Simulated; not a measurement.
# F_i (8-fold void) in LiF (Fm-3m), charge +1

Wanted: the geometry of F_i (8-fold void) at charge +1 in LiF (Fm-3m), and the states that it brings. We take a cell of 54 host atoms with 1 F put in.

Calculated with an electronic-structure code; plane-wave PAW DFT, PBEsol and HSE06; relaxation and single points of a defect supercell at fixed charge in a uniform background.

## Step 1: The starting structure

The cell holds 55 atoms: 27 Li and 28 F. Cell: a = 8.499 Å, b = 8.499 Å, c = 8.499 Å, α = 60.0°, β = 60.0°, γ = 60.0°. It derives from LiF (space group Fm-3m). Nearest the centre at fractional (0.083, 0.750, 0.750): F55 at 0.00 Å, Li17 at 1.73 Å, F54 at 1.73 Å, F16 at 1.73 Å, F12 at 1.73 Å, Li5 at 1.73 Å, Li13 at 1.73 Å, Li35 at 1.73 Å. The cell carries charge +1.

As a file:

```xyz
55
Lattice="0.0000 6.0099 6.0099 6.0099 0.0000 6.0099 6.0099 6.0099 0.0000" Properties=species:S:1:pos:R:3 pbc="T T T"
Li    0.0000    0.0000    0.0000
F     2.0033    2.0033    2.0033
Li    2.0033    2.0033    0.0000
F     4.0066    4.0066    2.0033
Li    4.0066    4.0066    0.0000
F     6.0099    6.0099    2.0033
Li    2.0033    0.0000    2.0033
F     4.0066    2.0033    4.0066
Li    4.0066    2.0033    2.0033
F     6.0099    4.0066    4.0066
Li    6.0099    4.0066    2.0033
F     8.0132    6.0099    4.0066
Li    4.0066    0.0000    4.0066
F     6.0099    2.0033    6.0099
Li    6.0099    2.0033    4.0066
F     8.0132    4.0066    6.0099
Li    8.0132    4.0066    4.0066
F    10.0165    6.0099    6.0099
Li    0.0000    2.0033    2.0033
F     2.0033    4.0066    4.0066
Li    2.0033    4.0066    2.0033
F     4.0066    6.0099    4.0066
Li    4.0066    6.0099    2.0033
F     6.0099    8.0132    4.0066
Li    2.0033    2.0033    4.0066
F     4.0066    4.0066    6.0099
Li    4.0066    4.0066    4.0066
F     6.0099    6.0099    6.0099
Li    6.0099    6.0099    4.0066
F     8.0132    8.0132    6.0099
Li    4.0066    2.0033    6.0099
F     6.0099    4.0066    8.0132
Li    6.0099    4.0066    6.0099
F     8.0132    6.0099    8.0132
Li    8.0132    6.0099    6.0099
F    10.0165    8.0132    8.0132
Li    0.0000    4.0066    4.0066
F     2.0033    6.0099    6.0099
Li    2.0033    6.0099    4.0066
F     4.0066    8.0132    6.0099
Li    4.0066    8.0132    4.0066
F     6.0099   10.0165    6.0099
Li    2.0033    4.0066    6.0099
F     4.0066    6.0099    8.0132
Li    4.0066    6.0099    6.0099
F     6.0099    8.0132    8.0132
Li    6.0099    8.0132    6.0099
F     8.0132   10.0165    8.0132
Li    4.0066    4.0066    8.0132
F     6.0099    6.0099   10.0165
Li    6.0099    6.0099    8.0132
F     8.0132    8.0132   10.0165
Li    8.0132    8.0132    8.0132
F    10.0165   10.0165   10.0165
F     9.0148    5.0082    5.0082
```

Screening for the image-charge correction: ε∞ = 2.09, ε0 = 9.46, from a response run on this crystal (DFPT, PBEsol) at that run's own cell.

The cell's shortest repeat is 8.5 Å.

## Step 2: Relaxation, PBEsol

Random displacements of about 0.05 Å break the site symmetry at the start, so that the relaxation can reach a distorted minimum if there is one. Forces are taken at one point at (¼, ¼, ¼). The cell holds 1 electron fewer than the neutral one, with a uniform background that keeps it neutral on the whole.

A first try with fixed occupations did not converge (60 cycles in all, 14 s). This run has a Fermi–Dirac width of 0.01 eV.

Input file qp1.relax_smeared/input.yaml:

```yaml
crystal:
  lattice:
    - [0.0, 2.00329385, 2.00329385]
    - [2.00329385, 0.0, 2.00329385]
    - [2.00329385, 2.00329385, 0.0]
  atoms:
    - { symbol: Li, position: [0.0, 0.0, 0.0] }
    - { symbol: F, position: [0.5, 0.5, 0.5] }
  supercell: [3, 3, 3]
  defects: [{ interstitial: { symbol: F, position: [0.083333, 0.75, 0.75] } }]
total_charge: 1
basis:
  ecutwfc: 420
  xc_grid: 2
hamiltonian:
  xc: pbesol
  pseudopotentials: { kind: paw, paw: { folder: soft_1 }, xc_functional: pbe }
kpoints:
  mp_grid: { grid: [1, 1, 1], shift: [0.25, 0.25, 0.25] }
scf:
  occupations: { method: fermi_dirac, width: 0.01 }
  max_iter: 60
output:
  forces: true
  charged_corrections:
    epsilon: 2.09
    static_epsilon: 9.46
    defect_position: [0.083333, 0.75, 0.75]
relax:
  f_tol: 0.02
  max_steps: 60
  random_displacement: { amplitude: 0.05, seed: 911 }
checkpoint:
  write: "../qp1.relax_smeared.run"
  compress: false
  write_wavefunctions: true
  write_every: 100000
```

Started as:

```console
$ dft run input.yaml --threads 4 --pin off --max-ram 14131MiB --backend cpu --events-out ev --progress --plain --runs-dir out
```

Numbers of over 12 decimals in the logs are rounded to 6 here.

What it wrote:

```text
[... repeated set-up lines and file paths are left out, and long positions are rounded to six places ...]
Engine: dft, aarch64-unknown-linux-gnu
Pseudopotentials: kind: paw
Pseudopotential: Li, paw, valence charge 3, recommended cutoff 420 eV (normal), soft_1/Li.paw
Pseudopotential: F, paw, valence charge 7, recommended cutoff 420 eV (normal), soft_1/F.paw
Functional definition: PBEsol
  exchange = pbesol_x
  correlation = pbesol_c
Crystal: 55 atoms, lattice volume = 434.138 Å³
Basis set: ecut = 420 eV, 8441 PW (Γ), exchange–correlation on 120×120×120 points (8 copies of the dense FFT grid, shifted against one another)
Bands: 193, of which v1, the nominal top of the filled ones, is band 138 counted from 1 (137 counted from 0)
Symmetry: 1 space group operations
k-points: 1
Non-local potential: Li, projectors of the file, l = 0: 3, l = 1: 2, l = 2: 1
Non-local potential: F, projectors of the file, l = 0: 2, l = 1: 2, l = 2: 1
PAW form: soft (Blöchl's): semilocal exchange-correlation on the pseudo side does not see the compensation charge
PAW frozen core: F, regenerated for the run's functional, and the local potential with it (the file was generated under x = pbe(κ = 0.804, μ = 0.219515), c = pbe(β = 0.066725))
PAW one-centre angular grid: Li, 110 points (default); XC on 64 Gauss nodes
PAW one-centre angular grid: F, 110 points (default); XC on 64 Gauss nodes
Initial density: superposition of atomic densities (chi_scale 0.1, normalization cell, long waves kept (reshape's long-wave potential 0.29 eV rms))
Initial wavefunctions: pseudopotential atomic-orbital guess
Functional: x = pbesol(κ = 0.804, μ = 0.123457), c = pbesol(β = 0.046)
SCF iter   1: F=—  HF=-27969.510496 eV  |F-HF|=—  |Δ(HF+E_count)|=         —  Δρ=7.73e-2  dr2=1.88e1  ethr=3.10e-3  ⟨swp⟩=6.0  Hψ=858  notcnv=0  defer=16
preconditioner: auto → Resta (q_TF=auto, 2.530 Å⁻¹)  ε∞=2.8  [insulator: Δε(μ)=0.298 eV  Ē_g=19.525 eV  σ=0.010 eV  W_gap=1.00  n_scr=112 (ndim 8)  ℏωp=26.6 eV  f_vac=0.000  D(μ)=0.00/eV (n_scr^D=0)  ε∞_Penn≈2.8]
SCF iter   2: F=—  HF=-27969.822707 eV  |F-HF|=—  |Δ(HF+E_count)|=   3.12e-1  Δρ=6.59e-2  dr2=1.17e1  ethr=3.10e-3  ⟨swp⟩=2.0  Hψ=343  notcnv=0  defer=45
SCF iter   3: F=—  HF=-27969.690675 eV  |F-HF|=—  |Δ(HF+E_count)|=   1.32e-1  Δρ=4.80e-2  dr2=5.30e0  ethr=3.10e-3  ⟨swp⟩=2.0  Hψ=234  notcnv=0  defer=45
SCF iter   4: F=—  HF=-27969.660858 eV  |F-HF|=—  |Δ(HF+E_count)|=   2.98e-2  Δρ=5.09e-2  dr2=5.70e0  ethr=1.92e-3  ⟨swp⟩=2.0  Hψ=231  notcnv=0  defer=45
SCF iter   5: F=—  HF=-27969.299296 eV  |F-HF|=—  |Δ(HF+E_count)|=   3.62e-1  Δρ=3.55e-2  dr2=2.11e0  ethr=1.92e-3  ⟨swp⟩=2.0  Hψ=223  notcnv=0  defer=45
SCF iter   6: F=—  HF=-27969.350385 eV  |F-HF|=—  |Δ(HF+E_count)|=   5.11e-2  Δρ=3.91e-2  dr2=2.96e0  ethr=7.66e-4  ⟨swp⟩=2.0  Hψ=269  notcnv=0  defer=45
SCF iter   7: F=—  HF=-27969.337108 eV  |F-HF|=—  |Δ(HF+E_count)|=   1.33e-2  Δρ=4.69e-2  dr2=4.26e0  ethr=7.66e-4  ⟨swp⟩=1.0  Hψ=222  notcnv=0  defer=45
SCF iter   8: F=—  HF=-27969.241093 eV  |F-HF|=—  |Δ(HF+E_count)|=   9.60e-2  Δρ=3.23e-2  dr2=1.89e0  ethr=7.66e-4  ⟨swp⟩=1.0  Hψ=148  notcnv=0  defer=45
SCF iter   9: F=—  HF=-27969.196890 eV  |F-HF|=—  |Δ(HF+E_count)|=   4.42e-2  Δρ=2.87e-2  dr2=1.62e0  ethr=6.86e-4  ⟨swp⟩=1.0  Hψ=148  notcnv=0  defer=45
SCF iter  10: F=—  HF=-27969.157931 eV  |F-HF|=—  |Δ(HF+E_count)|=   3.90e-2  Δρ=2.35e-2  dr2=1.27e0  ethr=5.88e-4  ⟨swp⟩=1.0  Hψ=222  notcnv=0  defer=45
SCF iter  11: F=—  HF=-27969.148588 eV  |F-HF|=—  |Δ(HF+E_count)|=   9.34e-3  Δρ=1.25e-2  dr2=3.13e-1  ethr=4.61e-4  ⟨swp⟩=1.0  Hψ=148  notcnv=0  defer=45
SCF iter  12: F=—  HF=-27969.156373 eV  |F-HF|=—  |Δ(HF+E_count)|=   7.79e-3  Δρ=2.11e-2  dr2=9.43e-1  ethr=1.14e-4  ⟨swp⟩=1.0  Hψ=148  notcnv=0  defer=45  recentre
SCF iter  13: F=—  HF=-27969.144241 eV  |F-HF|=—  |Δ(HF+E_count)|=   1.21e-2  Δρ=8.10e-3  dr2=1.56e-1  ethr=1.14e-4  ⟨swp⟩=1.0  Hψ=148  notcnv=0  defer=45
SCF iter  14: F=—  HF=-27969.143595 eV  |F-HF|=—  |Δ(HF+E_count)|=   6.46e-4  Δρ=6.85e-3  dr2=8.91e-2  ethr=5.66e-5  ⟨swp⟩=1.0  Hψ=148  notcnv=0  defer=45
SCF iter  15: F=—  HF=-27969.145611 eV  |F-HF|=—  |Δ(HF+E_count)|=   2.02e-3  Δρ=1.19e-2  dr2=3.00e-1  ethr=3.23e-5  ⟨swp⟩=1.0  Hψ=148  notcnv=0  defer=45  recentre
SCF iter  16: F=—  HF=-27969.142885 eV  |F-HF|=—  |Δ(HF+E_count)|=   2.73e-3  Δρ=5.73e-3  dr2=8.09e-2  ethr=3.23e-5  ⟨swp⟩=1.0  Hψ=148  notcnv=0  defer=45
SCF iter  17: F=—  HF=-27969.142440 eV  |F-HF|=—  |Δ(HF+E_count)|=   4.45e-4  Δρ=4.05e-3  dr2=4.02e-2  ethr=2.93e-5  ⟨swp⟩=1.0  Hψ=148  notcnv=0  defer=45
SCF iter  18: F=—  HF=-27969.142070 eV  |F-HF|=—  |Δ(HF+E_count)|=   3.71e-4  Δρ=1.07e-3  dr2=2.69e-3  ethr=1.46e-5  ⟨swp⟩=1.0  Hψ=148  notcnv=0  defer=45
SCF iter  19: F=—  HF=-27969.142627 eV  |F-HF|=—  |Δ(HF+E_count)|=   5.57e-4  Δρ=1.19e-3  dr2=3.87e-3  ethr=9.74e-7  ⟨swp⟩=1.0  Hψ=148  notcnv=0  defer=45
SCF iter  20: F=—  HF=-27969.142556 eV  |F-HF|=—  |Δ(HF+E_count)|=   7.13e-5  Δρ=3.80e-4  dr2=5.34e-4  ethr=9.74e-7  ⟨swp⟩=1.0  Hψ=148  notcnv=0  defer=45
SCF iter  21: F=—  HF=-27969.142540 eV  |F-HF|=—  |Δ(HF+E_count)|=   1.58e-5  Δρ=5.45e-4  dr2=1.01e-3  ethr=1.94e-7  ⟨swp⟩=1.0  Hψ=148  notcnv=0  defer=45
SCF iter  22: F=—  HF=-27969.142531 eV  |F-HF|=—  |Δ(HF+E_count)|=   9.21e-6  Δρ=4.18e-4  dr2=5.51e-4  ethr=1.94e-7  ⟨swp⟩=1.0  Hψ=148  notcnv=0  defer=45
SCF iter  23: F=—  HF=-27969.142521 eV  |F-HF|=—  |Δ(HF+E_count)|=   9.45e-6  Δρ=1.91e-4  dr2=1.50e-4  ethr=1.94e-7  ⟨swp⟩=1.0  Hψ=148  notcnv=0  defer=45
SCF iter  24: F=—  HF=-27969.142516 eV  |F-HF|=—  |Δ(HF+E_count)|=   5.71e-6  Δρ=9.09e-5  dr2=3.26e-5  ethr=5.42e-8  ⟨swp⟩=1.0  Hψ=148  notcnv=0  defer=45
SCF iter  25: F=—  HF=-27969.142515 eV  |F-HF|=—  |Δ(HF+E_count)|=   6.66e-7  Δρ=6.17e-5  dr2=1.78e-5  ethr=1.18e-8  ⟨swp⟩=1.0  Hψ=148  notcnv=0  defer=45
SCF iter  26: F=—  HF=-27969.142514 eV  |F-HF|=—  |Δ(HF+E_count)|=   4.89e-7  Δρ=1.00e-4  dr2=4.14e-5  ethr=6.46e-9  ⟨swp⟩=1.0  Hψ=148  notcnv=0  defer=45  recentre
SCF iter  27: F=-27969.142506 eV  HF=-27969.142514 eV  |F-HF|=7.55e-6  |Δ(HF+E_count)|=   5.78e-7  Δρ=4.94e-5  dr2=8.45e-6  ethr=3.62e-9  ⟨swp⟩=2.0  Hψ=428  notcnv=0
SCF 1 converged in 27 iterations: F = -27969.142506 eV  dr2 = 8.45e-6
  greatest PAW one-centre occupation: 1.000 electrons in one spin orbital (limit 2), on the Li atom at site 16 (counted from 0), in its partial waves of l = 0
relax step   1: F+E_penalty+E_count = -27969.14250627 eV  Δ(F+E_penalty+E_count) = +0.000e0 eV  max|allowed force component| = 3.515e0 eV/Å  Δτ_max = 0.0000 Å  (27 SCF iters, dr2 threshold 1.00e-5 eV, accepted)
[... the SCF cycles and remarks between the steps are left out from here to the last step ...]
relax step   2: F+E_penalty+E_count = -27971.83350003 eV  Δ(F+E_penalty+E_count) = -2.691e0 eV  max|allowed force component| = 1.774e0 eV/Å  Δτ_max = 0.1497 Å  (19 SCF iters, dr2 threshold 1.00e-4 eV, accepted)
relax step   3: F+E_penalty+E_count = -27973.20739518 eV  Δ(F+E_penalty+E_count) = -1.374e0 eV  max|allowed force component| = 1.491e0 eV/Å  Δτ_max = 0.2000 Å  (17 SCF iters, dr2 threshold 1.00e-4 eV, accepted)
relax step   4: F+E_penalty+E_count = -27973.92763519 eV  Δ(F+E_penalty+E_count) = -7.202e-1 eV  max|allowed force component| = 1.463e0 eV/Å  Δτ_max = 0.2000 Å  (8 SCF iters, dr2 threshold 1.00e-4 eV, accepted)
relax step   5: F+E_penalty+E_count = -27974.34418189 eV  Δ(F+E_penalty+E_count) = -4.165e-1 eV  max|allowed force component| = 8.792e-1 eV/Å  Δτ_max = 0.1947 Å  (7 SCF iters, dr2 threshold 1.00e-4 eV, accepted)
relax step   6: F+E_penalty+E_count = -27974.57172761 eV  Δ(F+E_penalty+E_count) = -2.275e-1 eV  max|allowed force component| = 4.822e-1 eV/Å  Δτ_max = 0.2000 Å  (7 SCF iters, dr2 threshold 1.00e-4 eV, accepted)
relax step   7: F+E_penalty+E_count = -27974.74012370 eV  Δ(F+E_penalty+E_count) = -1.684e-1 eV  max|allowed force component| = 2.190e-1 eV/Å  Δτ_max = 0.2000 Å  (6 SCF iters, dr2 threshold 6.99e-5 eV, accepted)
relax step   8: F+E_penalty+E_count = -27974.70036645 eV  Δ(F+E_penalty+E_count) = +3.976e-2 eV  max|allowed force component| = 5.559e-1 eV/Å  Δτ_max = 0.2000 Å  (6 SCF iters, dr2 threshold 9.89e-6 eV, rejected (line search))
relax step   9: F+E_penalty+E_count = -27974.76135510 eV  Δ(F+E_penalty+E_count) = -2.123e-2 eV  max|allowed force component| = 2.674e-1 eV/Å  Δτ_max = 0.0913 Å  (7 SCF iters, accepted)
relax step  10: F+E_penalty+E_count = -27974.78503652 eV  Δ(F+E_penalty+E_count) = -2.368e-2 eV  max|allowed force component| = 5.626e-2 eV/Å  Δτ_max = 0.0404 Å  (6 SCF iters, dr2 threshold 1.48e-5 eV, accepted)
relax step  11: F+E_penalty+E_count = -27974.78940678 eV  Δ(F+E_penalty+E_count) = -4.370e-3 eV  max|allowed force component| = 2.927e-2 eV/Å  Δτ_max = 0.0740 Å  (8 SCF iters, accepted)
relax step  12: F+E_penalty+E_count = -27974.79100686 eV  Δ(F+E_penalty+E_count) = -1.600e-3 eV  max|allowed force component| = 1.455e-2 eV/Å  Δτ_max = 0.0934 Å  (8 SCF iters, accepted)
SCF iter   1: F=—  HF=-27974.802785 eV  |F-HF|=—  |Δ(HF+E_count)|=         —  Δρ=7.84e-3  dr2=1.07e-1  ethr=4.36e-4  ⟨swp⟩=4.0  Hψ=398  notcnv=0  defer=19
SCF iter   2: F=—  HF=-27974.793315 eV  |F-HF|=—  |Δ(HF+E_count)|=   9.47e-3  Δρ=3.39e-3  dr2=2.18e-2  ethr=3.88e-5  ⟨swp⟩=2.0  Hψ=223  notcnv=0  defer=46
SCF iter   3: F=—  HF=-27974.791348 eV  |F-HF|=—  |Δ(HF+E_count)|=   1.97e-3  Δρ=6.49e-4  dr2=1.51e-3  ethr=7.88e-6  ⟨swp⟩=2.0  Hψ=267  notcnv=0  defer=46
SCF iter   4: F=—  HF=-27974.791001 eV  |F-HF|=—  |Δ(HF+E_count)|=   3.46e-4  Δρ=1.35e-4  dr2=5.57e-5  ethr=5.49e-7  ⟨swp⟩=2.0  Hψ=259  notcnv=0  defer=46
SCF iter   5: F=—  HF=-27974.791335 eV  |F-HF|=—  |Δ(HF+E_count)|=   3.34e-4  Δρ=3.49e-5  dr2=6.03e-6  ethr=2.02e-8  ⟨swp⟩=2.0  Hψ=216  notcnv=0  defer=46
SCF iter   6: F=—  HF=-27974.791334 eV  |F-HF|=—  |Δ(HF+E_count)|=   8.69e-7  Δρ=9.57e-6  dr2=2.22e-7  ethr=2.19e-9  ⟨swp⟩=2.0  Hψ=256  notcnv=0  defer=46
SCF iter   7: F=-27974.791334 eV  HF=-27974.791334 eV  |F-HF|=2.35e-8  |Δ(HF+E_count)|=   4.87e-8  Δρ=2.36e-6  dr2=3.42e-8  ethr=3.62e-11  ⟨swp⟩=3.0  Hψ=446  notcnv=0
SCF 13 converged in 7 iterations: F = -27974.791334 eV  dr2 = 3.42e-8
relax step  13: F+E_penalty+E_count = -27974.79133415 eV  Δ(F+E_penalty+E_count) = -3.273e-4 eV  max|allowed force component| = 1.974e-2 eV/Å  Δτ_max = 0.0289 Å  (7 SCF iters, accepted)
NSCF: frozen V_eff on 1 k-points
the band table was solved once a step of the walk had ended and its energy, with any forces and stress, was formed, with the checks that follow a solve (848 applications of the Hamiltonian). They found nothing against the state; [...]
SCF converged after 7 iterations
Free energy (F): -27974.791334 eV
Harris-Foulkes:  -27974.791334 eV  (|F-HF|=2.35e-8)
Internal energy: -27974.791334 eV  (E = F + TS)
E sigma→0 (E₀):  -27974.791334 eV
Fermi energy:    1.629049 eV
--- Per-component energies (eV) ---
  E_band       = -3163.132463
  E_kinetic    = 6010.014713
  E_local      = -17933.361310  (includes V_loc(G=0)·N_el)
  E_nonlocal   = 1926.841280
  E_hartree    = 6197.927381
  E_xc         = -2385.359725
  E_vxc        = -3081.396258  (∫ρ·V_xc dr)
  E_paw        = -6158.890064  (= ΣΔE_a)
  E_vpaw       = -2481.110256  (= ΣTr[D̂ρ^β])
  E_aug_tail   = 0.026928  (compensation charges beyond the density's cutoff)
  E_ewald      = -15633.178930
  E_core_change = 1.188395  (= ΣΔE_core)
  E_smearing   = -0.000000  (= −TS)
  E_closure    = -0.000000  (closes the sum)
  E_deformation_potential = 15.990046  (in the stress; not in F)
  Σ components = -27974.791334   (vs F -27974.791334, Δ=0.00e0)
--- Forces (eV/Å), atoms counted from 1 ---
  atom   1  Li    -0.00727255     0.00158170     0.00661388
  atom   2  F      0.00147689     0.00656862    -0.00440938
  [... 2 atoms left out ...]
  atom   5  Li     0.00182820     0.00397914    -0.00166591
  [... 6 atoms left out ...]
  atom  12  F      0.00847169     0.01342056    -0.01275866
  atom  13  Li     0.00196319    -0.00551734     0.01444972
  [... 2 atoms left out ...]
  atom  16  F      0.00489245    -0.01859129     0.01973943
  atom  17  Li    -0.00021059     0.01045721     0.00842905
  atom  18  F     -0.00307313     0.00589005    -0.00123213
  [... 16 atoms left out ...]
  atom  35  Li     0.00553380     0.00091910    -0.01807484
  [... 12 atoms left out ...]
  atom  48  F      0.00147609    -0.00298999    -0.00269103
  [... 5 atoms left out ...]
  atom  54  F     -0.00302901     0.00303882    -0.00779169
  atom  55  F     -0.01597184    -0.01410600     0.01132361
  max |Σ_I F_I| component: 8.24e-5 eV/Å
--- Charged-cell corrections in eV (Makov–Payne, q = +1.000 e, ε = 9.460) ---
  F (periodic)     = -27974.791334  (uncorrected; the corrections below are reported, never added to it)
  E_corr1          = +0.290309  (monopole, q²α_M/2εL)
  F Makov-Payne    = -27974.501025  (F + E_corr1; no measured alignment; for a localised charge, not one spread in a band: unchecked)
  no potential alignment in this run, which stands beside a crystal: run the host's input off dft write-host-input, and read the two finished runs by dft place-levels (neither reads a slab, a wire or a sheet, whose cell leaves a vacuum)
--- Band table (eV) ---
  k-point 0: bands = ["-39.0900", "-39.0820", "-39.0581", "-39.0549", [... 185 left out ...] "18.5617", "19.0058", "19.1202", "19.2888"]
--- Relaxed structure (13 steps of the walk, 12 accepted, 0 SCFs on fresh bases) ---
  F+E_penalty+E_count = -27974.79133415 eV   max|allowed force component| = 1.974e-2 eV/Å
  atoms:
    - { symbol: Li, position: [0.001840, -0.001269, -0.002090] }
    - { symbol: F, position: [0.166495, 0.168442, 0.166660] }
    [... 2 atoms left out ...]
    - { symbol: Li, position: [-0.005452, 0.007383, 0.671530] }
    [... 6 atoms left out ...]
    - { symbol: F, position: [0.166687, 0.433658, 0.900923] }
    - { symbol: Li, position: [-0.008223, 0.674647, 0.009566] }
    [... 2 atoms left out ...]
    - { symbol: F, position: [0.166502, 0.850894, 0.484272] }
    - { symbol: Li, position: [-0.043339, 0.673397, 0.661343] }
    - { symbol: F, position: [0.170879, 0.836182, 0.833546] }
    [... 16 atoms left out ...]
    - { symbol: Li, position: [0.376084, 0.674259, 0.661526] }
    [... 12 atoms left out ...]
    - { symbol: F, position: [0.830143, 0.499712, 0.835411] }
    [... 5 atoms left out ...]
    - { symbol: F, position: [0.827596, 0.836126, 0.833507] }
    - { symbol: F, position: [0.166232, 0.632452, 0.703176] }
```

It took 58 s on 4 threads of Arm Neoverse V1, shared host; peak memory 0.8 GiB; 3.6 min of CPU time.

Relaxation path:

```tsv
step	energy less that of the first step (eV)	largest force component (eV/Å)
1	0.0000	3.5152
2	-2.6910	1.7744
3	-4.0649	1.4907
4	-4.7851	1.4634
5	-5.2017	0.8792
6	-5.4292	0.4822
7	-5.5976	0.2190
8	-5.5579	0.5559
9	-5.6188	0.2674
10	-5.6425	0.0563
11	-5.6469	0.0293
12	-5.6485	0.0146
13	-5.6488	0.0197
```

Relaxation step 8 was tried and not accepted.

The atoms that moved most (Å, from the sites as typed, ahead of the random displacement, the mean shift of all atoms taken out):

```tsv
atom	dx	dy	dz	length
F55	-0.981	0.208	-0.208	1.024
F12	0.015	0.398	-0.398	0.563
Li35	0.022	0.217	0.303	0.373
Li17	0.016	-0.301	-0.220	0.373
Li7	0.019	-0.110	-0.208	0.236
Li25	0.020	0.208	0.106	0.235
F16	0.018	-0.104	0.105	0.149
Li21	0.019	0.057	0.127	0.140
```

The largest force component ends at 0.0197 eV/Å, within the tolerance of 0.02 eV/Å. The energy fell by 5.65 eV, counted from the randomly displaced start.

Neighbours of F55 at the end:

```tsv
atom	distance (Å)
F12	1.685
Li35	1.819
Li17	1.819
F16	1.859
Li13	2.377
Li29	2.381
F54	2.501
F18	2.502
F28	2.504
F10	2.505
```

(Part 1 of 2 ends here.)

[Logs are printed without paths, hosts, clocks, repeated set-up lines and the standing remarks that a program may print on its own settings, such as how far it seeks lower states.]

[Hosts, paths, dates, database ids (printed as entryN), source tags and the programs' standing remarks are cut or masked in the printed files.]

[A defect's name tells the site on which it was built; relaxed atoms can leave that site.]

[For some hosts the program warned that the k-mesh of the response run may be too coarse for force constants and the static dielectric constant; such warnings are not shown here.]
